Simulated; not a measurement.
# PbS (Galena): optical spectrum from first principles, part 2 of 2

Aim: the dielectric function of PbS (Galena), and the optical constants that follow from it. The cell comes from an older database entry, whose edges can differ from later determinations, mostly by under a per cent.

DFT, PBE, plane-wave PAW, default files, scalar-relativistic, independent-particle optical response without local fields.

So far. Step 2 (Ground state and bands): There is a gap, 0.36 eV on the path, so no carriers' term is needed. The cell is left with a pressure of 2.2 GPa, as it stands unrelaxed at this level.

The database entry behind the starting cell differs from later determinations by our own check (about 0.1 % short), so it need not match the best structure at ambient conditions.

## Step 3: Spectrum

The spectrum is a sum over vertical transitions between filled and empty bands at the fixed density, so many empty bands are needed.

This step: DFT, PBE, plane-wave PAW, default files, scalar-relativistic, independent-particle optical response without local fields.

The input, input.yaml:

```yaml
crystal:
  lattice:
    - [0.0, 2.96575, 2.96575]
    - [2.96575, 0.0, 2.96575]
    - [2.96575, 2.96575, 0.0]
  atoms:
    - { symbol: Pb, position: [0.0, 0.0, 0.0] }
    - { symbol: S, position: [0.5, 0.5, 0.5] }
kpoints:
  mp_grid: { grid: [7, 7, 7] }
scf:
  occupations: { method: fixed }
hamiltonian:
  xc: pbe
  pseudopotentials: { kind: paw }
output:
  optics:
    e_range: [0, 22]
    de: 0.05
    sigma: 0.1
    nscf_kmesh: { grid: [10, 10, 10] }
    bands: { spectra_wanted_up_to: 22 }
```

Started as:

```bash
> dft run input.yaml --threads 4 --pin off --max-ram 8192MiB --backend cpu --events-out ev --progress --plain --runs-dir out
```

Numbers of over 12 decimals in the logs are rounded to 6 here.

Log:

```text
[...]
Crystal: 2 atoms, lattice volume = 52.172 Å³
Basis set: ecut = 420 eV, 965 PW (Γ)
Bands: 14, of which v1, the nominal top of the filled ones, is band 10 counted from 1 (9 counted from 0)
Symmetry: 48 space group operations
[...]
k-points: 20 of 343
[...]
SCF iter   1: F=—  HF=-12809.560762 eV  |F-HF|=—  |Δ(HF+E_count)|=         —  Δρ=8.86e-4  dr2=6.30e-4  ethr=1.77e-3  ⟨swp⟩=4.9  Hψ=1377  notcnv=0  defer=31
[...]
SCF iter  10: F=-12809.559464 eV  HF=-12809.559464 eV  |F-HF|=3.64e-12  |Δ(HF+E_count)|=  5.46e-12  Δρ=2.21e-9  dr2=1.63e-15  ethr=1.00e-12  ⟨swp⟩=4.6  Hψ=1210  notcnv=0
SCF 1 converged in 10 iterations: F = -12809.559464 eV  dr2 = 1.63e-15
[...]
NSCF: frozen V_eff on 47 k-points
[...]
output.optics: what the bands over the 39 summed would add to eps1, eps2 and the energy-loss function is held between a lower and an upper bound (7 Lanczos steps). eps1, eps2 and their loss function (loss_summed_bands) are given on every row as the summed bands alone make them. Along an axis, on a row where the two bounds hold the loss function to about 1 % of the greater of itself and 0.5 % of |1/eps|, its cell (loss_completed) is given, with the completed eps1 and eps2 that it is formed of (a cell that is left empty reads nan in the table and null in the record). The two bounds hold it so along every axis on all 441 rows up to 22.000 eV. [rest of the remark cut]
SCF converged after 10 iterations
Free energy (F): -12809.559464 eV
[...]
Internal energy: -12809.559464 eV  (E = F + TS)
E sigma→0 (E₀):  -12809.559464 eV
Fermi energy:    8.192813 eV
[...]
--- Band table (eV; the first three rows and the last of 20) ---
  k-point 0: bands = [... 6 lower, 2.4220, 6.2725, 6.2725, 6.2725, 13.6646, 13.6646, 13.6646, 15.1483]
  k-point 1: bands = [... 6 lower, 1.8458, 6.3270, 6.3270, 6.7019, 12.1891, 12.7008, 12.7008, 15.1107]
  k-point 2: bands = [... 6 lower, 0.7000, 6.4766, 6.4766, 7.4704, 10.4039, 11.3584, 11.3584, 15.4820]
  k-point 19: bands = [... 6 lower, 0.4159, 3.9016, 4.5889, 7.1910, 10.7595, 12.7900, 13.2424, 15.8458]
```

Run time: 2.6 s. Hardware: 4 threads of AMD EPYC 9B45 (Zen 5), shared host; peak memory 0.75 GiB.

Read-outs, printed or worked out from the files:

- electronic dielectric constant ε∞, mean over x, y and z (by symmetry where fewer were run): 17.86
- absorption onset, first axis (α over 10⁴ cm⁻¹, or the direct gap if that lies higher): 0.5687 eV
- main peak of Im epsilon, first axis: 3.023 eV
- centre of weight of the strongest loss peak in the window: 15.43 eV
- photocurrent from vertical transitions in a film 500 nm thick on a perfect mirror (two passes), AM1.5G, no front reflection, all carriers collected: 62.84 mA/cm²
- least direct gap on the mesh: 0.3578 eV
- bands summed: 39
- spectra valid up to: 30.81 eV
- program's estimate of the k-sum error in Im epsilon: 0.24 %
- electrons in the f-sum: 18.21

The Im ε, any direction has structure finer than the step of the table below, so its rows give means over 1 eV, whole bins alone (the curve runs from 0 to 22 eV). Peaks (eV: height): 3.0: 37.6.

The Im ε, any direction by photon energy; means over each step:

photon energy (eV), Im ε, any direction and a bar:
```
        1        3.0 ###
        2       12.1 ############
        3       30.2 ##############################
        4       12.7 #############
        5        5.6 #####
        6        3.2 ###
        7        3.2 ###
        8        2.7 ##
        9        3.2 ###
       10        2.3 ##
       11        1.9 ##
       12        1.5 #
       13        0.9 #
       14        0.5 
       15        0.4 
       16        0.3 
       17        0.2 
       18        0.4 
       19        0.6 
       20        0.5 
       21        0.6
```

Re ε, any direction against photon energy:

| photon energy (eV) | Re ε, any direction |
| --- | --- |
| 0 | 17.9 |
| 1 | 19.8 |
| 2 | 23.7 |
| 3 | 7.2 |
| 4 | -6.77 |
| 5 | -5.08 |
| 6 | -2.43 |
| 7 | -0.232 |
| 8 | 0.0791 |
| 9 | -0.935 |
| 10 | -0.834 |
| 11 | -0.906 |
| 12 | -0.769 |
| 13 | -1.02 |
| 14 | -0.345 |
| 15 | -0.0422 |
| 16 | 0.156 |
| 17 | 0.419 |
| 18 | 0.770 |
| 19 | 0.612 |
| 20 | 0.539 |
| 21 | 0.478 |
| 22 | 0.417 |

Values under 1 per cm are given as 1. Absorption coefficient, any direction against photon energy:

photon energy (eV), log10 absorption coefficient, any direction (1/cm) and a bar:
```
    0.000        0.0 
    0.500        3.9 ###################
    1.000        4.5 ######################
    1.500        4.9 ########################
    2.000        5.3 ##########################
    2.500        5.7 ############################
    3.000        6.1 ##############################
    3.500        6.1 ##############################
    4.000        6.1 ##############################
    4.500        6.1 ##############################
    5.000        6.1 ##############################
    5.500        6.1 ##############################
    6.000        6.0 #############################
    6.500        6.0 #############################
    7.000        6.0 #############################
    7.500        6.1 ##############################
    8.000        6.0 #############################
    8.500        6.1 ##############################
    9.000        6.1 ##############################
    9.500        6.1 ##############################
   10.000        6.1 ##############################
   10.500        6.1 ##############################
   11.000        6.1 ##############################
   11.500        6.1 ##############################
   12.000        6.1 ##############################
   12.500        6.1 ##############################
   13.000        6.2 ##############################
   13.500        6.0 #############################
   14.000        6.0 #############################
   14.500        5.9 #############################
   15.000        5.8 #############################
   15.500        5.8 ############################
   16.000        5.7 ############################
   16.500        5.6 ###########################
   17.000        5.5 ###########################
   17.500        5.5 ###########################
   18.000        5.6 ###########################
   18.500        5.8 ############################
   19.000        5.9 #############################
   19.500        5.9 #############################
   20.000        5.8 ############################
   20.500        5.8 ############################
   21.000        6.0 #############################
   21.500        5.9 #############################
   22.000        5.6 ###########################
```

The refractive index n and extinction k by photon energy:

| photon energy (eV) | n | k |
| --- | --- | --- |
| 0 | 4.23 | 0 |
| 1 | 4.46 | 0.309 |
| 2 | 4.98 | 1.09 |
| 3 | 4.77 | 3.94 |
| 4 | 1.94 | 3.25 |
| 5 | 1.07 | 2.50 |
| 6 | 0.852 | 1.78 |
| 7 | 1.23 | 1.32 |
| 8 | 1.14 | 1.10 |
| 9 | 0.991 | 1.38 |
| 10 | 0.920 | 1.30 |
| 11 | 0.753 | 1.21 |
| 12 | 0.670 | 1.10 |
| 13 | 0.387 | 1.08 |
| 14 | 0.370 | 0.694 |
| 15 | 0.417 | 0.465 |
| 16 | 0.507 | 0.318 |
| 17 | 0.671 | 0.177 |
| 18 | 0.906 | 0.224 |
| 19 | 0.870 | 0.382 |
| 20 | 0.801 | 0.320 |
| 21 | 0.859 | 0.510 |
| 22 | 0.671 | 0.183 |

The reflectivity at normal incidence, any direction has structure finer than the step of the table below, so its rows give means over 1 eV, whole bins alone (the curve runs from 0 to 22 eV). Peaks (eV: height): 3.3: 65.8, 7.5: 44.9, 8.8: 36.9, 13.1: 50.8, 21.2: 11.1.

Table of reflectivity at normal incidence, any direction by photon energy; means over each step:

| photon energy (eV) | reflectivity at normal incidence, any direction (%) |
| --- | --- |
| 1 | 40.5 |
| 2 | 46.8 |
| 3 | 60.2 |
| 4 | 61.1 |
| 5 | 58.5 |
| 6 | 46.9 |
| 7 | 31.7 |
| 8 | 25.6 |
| 9 | 33.0 |
| 10 | 33.7 |
| 11 | 33.2 |
| 12 | 35.2 |
| 13 | 44.0 |
| 14 | 37.6 |
| 15 | 25.2 |
| 16 | 13.6 |
| 17 | 4.99 |
| 18 | 2.03 |
| 19 | 4.14 |
| 20 | 4.31 |
| 21 | 7.15 |

From ε follow the optical constants at some laser and lamp lines:

| wavelength (nm) | n | k | R (%) | 1/α |
| --- | --- | --- | --- | --- |
| 1550 | 4.39 | 0.233 | 39.7 | 528 nm |
| 633 | 4.95 | 1.049 | 45.7 | 48 nm |
| 532 | 5.28 | 1.674 | 50.0 | 25 nm |
| 450 | 5.27 | 2.909 | 55.9 | 12 nm |
| 308 | 1.92 | 3.235 | 59.5 | 7.6 nm |
| 248 | 1.07 | 2.496 | 59.2 | 7.9 nm |
| 193 | 0.90 | 1.482 | 38.1 | 10 nm |

A polished face would reflect 49 % of daylight and look faintly blue (CIE x = 0.298, y = 0.314 under D65).

The f-sum over the summed bands holds 18.2 of the cell's 20 electrons outside the frozen cores, 12 of which lie in bands more than 12 eV below the Fermi level, whose transitions come at higher energies. Up to 22 eV the strength has a mean oscillator energy of 4.1 eV, well above the main peak, so higher transitions carry much of it.

## Step 4: Outcome

* gap on the path: 0.358 eV
* least direct gap on the path: 0.358 eV
* electronic dielectric constant ε∞, mean over x, y and z (by symmetry where fewer were run) (independent particles): 17.9
* absorption onset, first axis (α over 10⁴ cm⁻¹, or the direct gap if that lies higher): 0.569 eV
* main peak of Im epsilon, first axis: 3.02 eV
* centre of weight of the strongest loss peak in the window, first axis: 15.4 eV
* photocurrent from vertical transitions in a film 500 nm thick on a perfect mirror (two passes), AM1.5G, no front reflection, all carriers collected: 62.8 mA/cm²

At this level (PBE, independent particles) PbS has ε∞ = 17.9 and n = 4.39 at 1550 nm; absorption sets in near 0.6 eV, and Im ε peaks at 3.0 eV. The gap on the path is direct, 0.36 eV. The absorption coefficient passes 10⁴ cm⁻¹ at 0.57 eV, in the infrared, so it absorbs across the visible. The strongest loss structure up to 22 eV has its centre of weight at 15.4 eV; a free-electron gas of the 18.2 electrons in the f-sum would put its plasmon at 21.9 eV. Distinct maxima of Im ε, read by a parabola through the highest points, lie at 3.02 eV (38), 7.31 eV (4.3) and 8.56 eV (4.4). The f-sum over the summed bands holds 18.2 of the cell's 20 electrons outside the frozen cores, 12 of which lie in bands more than 12 eV below the Fermi level, whose transitions come at higher energies. Up to 22 eV the strength has a mean oscillator energy of 4.1 eV, well above the main peak, so higher transitions carry much of it. A polished face would reflect 49 % of daylight and look faintly blue (CIE x = 0.298, y = 0.314 under D65). Excitons and phonon-assisted transitions are missing, and so are local fields; PBE gaps are as a rule too small, which pulls the onset down and ε∞ up, while the missing spin-orbit coupling works the other way with such heavy atoms. In the base run ε includes the program's bounded estimate of what the bands above those summed add. Spin-orbit coupling is left out although heavy atoms are present.

[Logs are printed without paths, hosts, clocks, repeated set-up lines and the standing remarks that a program may print on its own settings, such as how far it seeks lower states.]

[Hosts, paths, dates, database ids (printed as entryN), source tags and the programs' standing remarks are cut or masked in the printed files.]
